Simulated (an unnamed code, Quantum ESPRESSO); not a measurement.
## HBr (Cmc2_1): Raman and infrared activity

Which lines does HBr (Cmc2_1) show in Raman and infrared spectra?

Program: Quantum ESPRESSO 8.0 development, patched. Level of theory: DFT LDA, scalar-relativistic, plane waves, PseudoDojo norm-conserving pseudopotentials. Results are calculated unless marked as measured.

### 1. The starting structure

The structure is orthorhombic, space group Cmc2_1 (No. 36). The conventional cell has a = 6.120 Å, b = 5.440 Å, c = 5.614 Å, α = 90.00°, β = 90.00°, γ = 90.00°. Nearest to H lie 1 Br at 1.38 Å. Nearest to Br lie 1 H at 1.38 Å. Farther neighbours and most contacts between anions are not listed.

As a file:

```cif
data_structure
_symmetry_space_group_name_H-M 'P 1'
_symmetry_Int_Tables_number 1
_cell_length_a 4.0941
_cell_length_b 4.0941
_cell_length_c 5.6140
_cell_angle_alpha 90.000
_cell_angle_beta 90.000
_cell_angle_gamma 83.267
_cell_volume 93.45
loop_
_atom_site_label
_atom_site_type_symbol
_atom_site_fract_x
_atom_site_fract_y
_atom_site_fract_z
_atom_site_occupancy
H1 H 0.07500 0.92500 0.82100 1
H2 H 0.92500 0.07500 0.32100 1
Br3 Br 0.25000 0.75000 0.00000 1
Br4 Br 0.75000 0.25000 0.50000 1
```

### 2. A first look

Before anything dear is run, a loose run with smearing shows whether this is a metal and how far the cell is from rest.

probe.in reads:

```
&control
   calculation = 'scf'
   prefix = 'x'
   outdir = './tmp'
   pseudo_dir = './pseudo'
   tprnfor = .true.
   tstress = .true.
   verbosity = 'high'
/
&system
   ibrav = 0
   nat = 4
   ntyp = 2
   ecutwfc = 62.0
   occupations = 'smearing'
   smearing = 'gaussian'
   degauss = 0.01
/
&electrons
   conv_thr = 1.0d-07
   mixing_beta = 0.7
   electron_maxstep = 100
/
ATOMIC_SPECIES
 H       1.0080  H.upf
 Br     79.9040  Br.upf
CELL_PARAMETERS angstrom
     3.060000000   -2.720000000    0.000000000
     3.060000000    2.720000000    0.000000000
     0.000000000    0.000000000    5.614000000
ATOMIC_POSITIONS crystal
 H      0.075000000   0.925000000   0.821000000
 H      0.925000000   0.075000000   0.321000000
 Br     0.250000000   0.750000000   0.000000000
 Br     0.750000000   0.250000000   0.500000000
K_POINTS automatic
 4 4 4 0 0 0
```

On the command line:

```sh
OMP_NUM_THREADS=1 mpirun -n 8 pw.x -nk 8 -in probe.in > probe.out
```

The log of the run:

```text
[banners, grids, parts of the stress and lines that vanish by symmetry left out]
Program PWSCF v.8.0dev
     Message from routine setup:
     using ibrav=0 with symmetry is DISCOURAGED, use correct ibrav instead
[...]
kinetic-energy cutoff     =      62.0000  Ry
     charge density cutoff     =     248.0000  Ry
     scf convergence threshold =      1.0E-07
[...]
Exchange-correlation= SLA-PW-NOGX-NOGC
                           (   1   4   0   0   0   0   0)
[...]
4 Sym. Ops. (no inversion) found ( 2 have fractional translation)
[...]
(     0          1          0      )
                  (     0          0          1      )
[...]
( -0.0000000  1.0000000  0.0000000 )
                  (  0.0000000  0.0000000  1.0000000 )
[...]
(     0         -1          0      )       (  0.0000000 )
[...]
(     0          0          1      )
[...]
(  0.0000000  1.0000000  0.0000000 )
                  (  0.0000000  0.0000000  1.0000000 )
[...]
number of k points=    21  Gaussian smearing, width (Ry)=  0.0100
[...]
End of self-consistent calculation
[...]
the Fermi energy is     0.0293 ev
!    total energy              =     -65.47278556 Ry
[...]
convergence has been achieved in   6 iterations
[...]
atom    1 type  1   force =     0.00000000    0.04928894   -0.05132253
     atom    2 type  1   force =    -0.00000000   -0.04928894   -0.05132253
     atom    3 type  2   force =    -0.00000000   -0.04540716    0.05132253
     atom    4 type  2   force =     0.00000000    0.04540716    0.05132253
[...]
Total force =     0.139708     Total SCF correction =     0.000171
[...]
total   stress  (Ry/bohr**3)                   (kbar)     P=       15.90
[...]
XML data file, charge density, pseudopotentials, collected wavefunctions

   JOB DONE.
```

The job ended after 2.9 s (8 MPI ranks of Arm Neoverse V2, shared host).

This step gave:

```
volume per atom   : 23.36 Å³
pressure          : 1.590 GPa
gap on the k-mesh : 4.343 eV
```

A gap of 4.3 eV opens on this mesh, so the crystal is taken as an insulator; the start stands at 1.6 GPa.

### 3. Relaxing the cell and atoms

The harmonic expansion starts where the forces on the atoms vanish, and stress shifts the frequencies, so cell and atoms are relaxed with tight thresholds.

relax.in reads:

```
&control
   calculation = 'vc-relax'
   prefix = 'x'
   outdir = './tmp'
   pseudo_dir = './pseudo'
   tprnfor = .true.
   tstress = .true.
   forc_conv_thr = 2.0d-05
   etot_conv_thr = 1.0d-07
   nstep = 40
/
&system
   ibrav = 0
   nat = 4
   ntyp = 2
   ecutwfc = 62.0
   occupations = 'fixed'
   nbnd = 10
/
&electrons
   conv_thr = 1.0d-11
   mixing_beta = 0.7
   electron_maxstep = 100
/
&ions
/
&cell
   press_conv_thr = 0.2
/
ATOMIC_SPECIES
 H       1.0080  H.upf
 Br     79.9040  Br.upf
CELL_PARAMETERS angstrom
     3.060000000   -2.720000000    0.000000000
     3.060000000    2.720000000    0.000000000
     0.000000000    0.000000000    5.614000000
ATOMIC_POSITIONS crystal
 H      0.075000000   0.925000000   0.821000000
 H      0.925000000   0.075000000   0.321000000
 Br     0.250000000   0.750000000   0.000000000
 Br     0.750000000   0.250000000   0.500000000
K_POINTS automatic
 6 6 4 0 0 0
```

On the command line:

```sh
OMP_NUM_THREADS=1 mpirun -n 8 pw.x -nk 8 -in relax.in > relax.out
```

The log of the run:

```text
[banners, grids, parts of the stress and lines that vanish by symmetry left out]
[banner, memory and clock lines left out]
Program PWSCF v.8.0dev

[...]
kinetic-energy cutoff     =      62.0000  Ry
     charge density cutoff     =     248.0000  Ry
     scf convergence threshold =      1.0E-11
[...]
energy convergence thresh.=      1.0E-07
     force convergence thresh. =      2.0E-05
     press convergence thresh. =      2.0E-01
     Exchange-correlation= SLA-PW-NOGX-NOGC
                           (   1   4   0   0   0   0   0)
[...]
4 Sym. Ops. (no inversion) found ( 2 have fractional translation)
[...]
number of k points=    39
[...]
End of self-consistent calculation
[...]
highest occupied, lowest unoccupied level (ev):    -0.7817    3.5620
!    total energy              =     -65.47287383 Ry
[...]
convergence has been achieved in   9 iterations
[...]
atom    1 type  1   force =     0.00000000    0.04929762   -0.05135221
     atom    2 type  1   force =    -0.00000000   -0.04929762   -0.05135221
     atom    3 type  2   force =    -0.00000000   -0.04542374    0.05135221
     atom    4 type  2   force =    -0.00000000    0.04542374    0.05135221
     Total force =     0.139769     Total SCF correction =     0.000004
[...]
total   stress  (Ry/bohr**3)                   (kbar)     P=       15.84
[...]
number of bfgs steps    =   0
[...]
CELL_PARAMETERS (angstrom)
[...]
ATOMIC_POSITIONS (crystal)
H                0.0702045629        0.9297954371        0.8161595262
H                0.9297954371        0.0702045629        0.3161595262
Br               0.2544186044        0.7455813956        0.0048404738
Br               0.7455813956        0.2544186044        0.5048404738
[...]
New effective cutoffs (rho, wfc):  248.02   62.12
[...]
End of self-consistent calculation
[...]
highest occupied, lowest unoccupied level (ev):    -0.7858    3.2471
!    total energy              =     -65.48171995 Ry
[...]
convergence has been achieved in   9 iterations
[...]
atom    1 type  1   force =    -0.00000000    0.00078563    0.00025884
     atom    2 type  1   force =     0.00000000   -0.00078563    0.00025884
     atom    3 type  2   force =     0.00000000    0.00765793   -0.00025884
     atom    4 type  2   force =     0.00000000   -0.00765793   -0.00025884
     Total force =     0.010899     Total SCF correction =     0.000003
[...]
total   stress  (Ry/bohr**3)                   (kbar)     P=      -16.93
[...]
number of bfgs steps    =   1
[...]
CELL_PARAMETERS (angstrom)
[...]
ATOMIC_POSITIONS (crystal)
[...]
New effective cutoffs (rho, wfc):  248.88   62.30
[...]
End of self-consistent calculation
[...]
highest occupied, lowest unoccupied level (ev):    -0.7307    3.3281
!    total energy              =     -65.48240388 Ry
[...]
convergence has been achieved in   6 iterations
[...]
atom    1 type  1   force =     0.00000000    0.00360084   -0.00270089
     atom    2 type  1   force =    -0.00000000   -0.00360084   -0.00270089
     atom    3 type  2   force =    -0.00000000    0.00446391    0.00270089
     atom    4 type  2   force =     0.00000000   -0.00446391    0.00270089
     Total force =     0.009745     Total SCF correction =     0.000002
[...]
total   stress  (Ry/bohr**3)                   (kbar)     P=      -14.78
[...]
Total force =     0.000095     Total SCF correction =     0.000000
[...]
total   stress  (Ry/bohr**3)                   (kbar)     P=       -0.04
[...]
number of bfgs steps    =  28
[...]
highest occupied, lowest unoccupied level (ev):     1.1255    5.4328
!    total energy              =     -65.49548544 Ry
[...]
convergence has been achieved in   5 iterations
[...]
Total force =     0.000071     Total SCF correction =     0.000000
[...]
total   stress  (Ry/bohr**3)                   (kbar)     P=       -0.02
[...]
number of bfgs steps    =  29
[...]
highest occupied, lowest unoccupied level (ev):     1.1290    5.4342
!    total energy              =     -65.49548563 Ry
[...]
convergence has been achieved in   6 iterations
[...]
Total force =     0.000057     Total SCF correction =     0.000000
[...]
total   stress  (Ry/bohr**3)                   (kbar)     P=       -0.00
[...]
number of bfgs steps    =  30
[...]
New effective cutoffs (rho, wfc):  307.44   77.18
[...]
highest occupied, lowest unoccupied level (ev):     1.1330    5.4360
!    total energy              =     -65.49548583 Ry
[...]
convergence has been achieved in   6 iterations
[...]
Total force =     0.000047     Total SCF correction =     0.000000
[...]
total   stress  (Ry/bohr**3)                   (kbar)     P=        0.01
[...]
number of bfgs steps    =  31
[...]
CELL_PARAMETERS (angstrom)
[...]
ATOMIC_POSITIONS (crystal)
[...]
New effective cutoffs (rho, wfc):  307.26   77.13
[...]
End of self-consistent calculation
[...]
highest occupied, lowest unoccupied level (ev):     1.1350    5.4374
!    total energy              =     -65.49548591 Ry
[...]
convergence has been achieved in   6 iterations
[...]
atom    1 type  1   force =    -0.00000000   -0.00000396   -0.00000768
     atom    2 type  1   force =     0.00000000    0.00000396   -0.00000768
     atom    3 type  2   force =    -0.00000000    0.00001926    0.00000768
     atom    4 type  2   force =    -0.00000000   -0.00001926    0.00000768
     Total force =     0.000032     Total SCF correction =     0.000000
[...]
total   stress  (Ry/bohr**3)                   (kbar)     P=        0.01
[...]
bfgs converged in  33 scf cycles and  32 bfgs steps
[...]
End of BFGS Geometry Optimization
     Final enthalpy           =     -65.4954859058 Ry
     File ./tmp/x.bfgs deleted, as requested
[...]
CELL_PARAMETERS (angstrom)
[...]
ATOMIC_POSITIONS (crystal)
[...]
Br               0.2486966380        0.7513033620        0.0178123318
Br               0.7513033620        0.2486966380        0.5178123318
[...]
Final scf calculation at the relaxed structure.
[...]
kinetic-energy cutoff     =      62.0000  Ry
     charge density cutoff     =     248.0000  Ry
     scf convergence threshold =      1.6E-13
[...]
press convergence thresh. =      2.0E-01
     Exchange-correlation= SLA-PW-NOGX-NOGC
                           (   1   4   0   0   0   0   0)
[...]
4 Sym. Ops. (no inversion) found ( 2 have fractional translation)
[...]
number of k points=    39
[...]
End of self-consistent calculation
[...]
highest occupied, lowest unoccupied level (ev):     1.1350    5.4378
!    total energy              =     -65.49532231 Ry
[...]
convergence has been achieved in  10 iterations
[...]
atom    1 type  1   force =    -0.00000000    0.00001848   -0.00003031
     atom    2 type  1   force =    -0.00000000   -0.00001848   -0.00003031
     atom    3 type  2   force =    -0.00000000   -0.00000596    0.00003031
     atom    4 type  2   force =     0.00000000    0.00000596    0.00003031
     Total force =     0.000067     Total SCF correction =     0.000000
[...]
total   stress  (Ry/bohr**3)                   (kbar)     P=       -0.24
[...]
XML data file, charge density, pseudopotentials, collected wavefunctions
```

Wall time 88 s (8 MPI ranks); 12 min of CPU time.

Step by step (22 of 34):

```tsv
step	energy less that of the first step (eV)	largest force (eV/Å)	volume (Å³)
1	0.0000	1.8302	93.45
3	-0.1297	0.1341	93.47
4	-0.1428	0.1876	92.36
6	-0.1895	0.3195	88.23
7	-0.2260	0.3941	84.61
9	-0.2790	0.5527	74.50
10	-0.2875	0.3797	75.03
12	-0.2988	0.0884	74.17
14	-0.3002	0.0662	73.52
15	-0.3011	0.0817	73.28
17	-0.3045	0.1115	73.13
18	-0.3062	0.0961	73.50
20	-0.3075	0.0099	74.50
21	-0.3075	0.0091	74.53
23	-0.3075	0.0081	74.59
25	-0.3076	0.0047	74.68
26	-0.3076	0.0024	74.68
28	-0.3076	0.0015	74.66
29	-0.3076	0.0012	74.64
31	-0.3076	0.0009	74.60
32	-0.3077	0.0008	74.58
34	-0.3054	0.0009	74.58
```

```tsv
conventional cell, symmetrised	before	after	change
a (Å)	6.120	5.957	-2.7 %
b (Å)	5.440	4.976	-8.5 %
c (Å)	5.614	5.032	-10.4 %
volume (Å³/atom)	23.36	18.64	-20.2 %
```

The atoms that moved most (Å, as changes of fractional coordinates times the final cell):

```tsv
atom	dx	dy	dz	length
H1	0.000	0.210	-0.090	0.229
H2	0.000	-0.210	-0.090	0.229
Br4	0.000	-0.006	0.090	0.090
Br3	0.000	0.006	0.090	0.090
```

The last row of the table of steps is pw.x's closing run on a basis chosen anew for the final cell, so its energy can jump.

Numbers from this step:

```
volume per atom   : 18.64 Å³
pressure          : -0.02400 GPa
gap on the k-mesh : 4.303 eV
```

The volume changes by -20.2 % from the cell with which this run began.

### 4. Self-consistent run for the response

Perturbation theory inherits every error of the wavefunctions, so the threshold is set near the limit of the arithmetic. With a gap, occupations are fixed, which also allows the response to an electric field.

scf.in reads:

```
&control
   calculation = 'scf'
   prefix = 'x'
   outdir = './tmp'
   pseudo_dir = './pseudo'
   tprnfor = .true.
   tstress = .true.
/
&system
   ibrav = 0
   nat = 4
   ntyp = 2
   ecutwfc = 62.0
   occupations = 'fixed'
   nbnd = 10
/
&electrons
   conv_thr = 1.0d-12
   mixing_beta = 0.7
   electron_maxstep = 100
/
ATOMIC_SPECIES
 H       1.0080  H.upf
 Br     79.9040  Br.upf
CELL_PARAMETERS angstrom
     2.978336525   -2.488008365    0.000000000
     2.978336525    2.488008365    0.000000000
     0.000000000    0.000000000    5.032102757
ATOMIC_POSITIONS crystal
 H      0.032710741   0.967289259   0.803187668
 H      0.967289259   0.032710741   0.303187668
 Br     0.248696638   0.751303362   0.017812332
 Br     0.751303362   0.248696638   0.517812332
K_POINTS automatic
 6 6 4 0 0 0
```

On the command line:

```sh
OMP_NUM_THREADS=1 mpirun -n 8 pw.x -nk 8 -in scf.in > scf.out
```

The log of the run:

```text
[banners, grids, parts of the stress and lines that vanish by symmetry left out]
[banner, memory and clock lines left out]
Program PWSCF v.8.0dev

[...]
kinetic-energy cutoff     =      62.0000  Ry
     charge density cutoff     =     248.0000  Ry
     scf convergence threshold =      1.0E-12
[...]
Exchange-correlation= SLA-PW-NOGX-NOGC
                           (   1   4   0   0   0   0   0)
[...]
4 Sym. Ops. (no inversion) found ( 2 have fractional translation)
[...]
number of k points=    39
[...]
End of self-consistent calculation
[...]
highest occupied, lowest unoccupied level (ev):     1.1350    5.4378
!    total energy              =     -65.49532231 Ry
[...]
convergence has been achieved in   9 iterations
[...]
atom    1 type  1   force =     0.00000000    0.00001846   -0.00003022
     atom    2 type  1   force =    -0.00000000   -0.00001846   -0.00003022
     atom    3 type  2   force =     0.00000000   -0.00000603    0.00003022
     atom    4 type  2   force =    -0.00000000    0.00000603    0.00003022
     Total force =     0.000066     Total SCF correction =     0.000001
[...]
total   stress  (Ry/bohr**3)                   (kbar)     P=       -0.24
[...]
XML data file, charge density, pseudopotentials, collected wavefunctions
```

Wall time 3.7 s (8 MPI ranks); 28 s of CPU time.

This step gave:

```yaml
pressure: -0.02433 GPa
```

The cell stands at -0.024 GPa, close enough for phonons.

(Part 1 of 3 ends here.)

[Host names and launcher messages were left out of these logs when they were recorded.]

[Logs are printed without paths, hosts, clocks, repeated set-up lines and the standing remarks that a program may print on its own settings, such as how far it seeks lower states.]

[Hosts, paths, dates, database ids (printed as entryN), source tags and the programs' standing remarks are cut or masked in the printed files.]
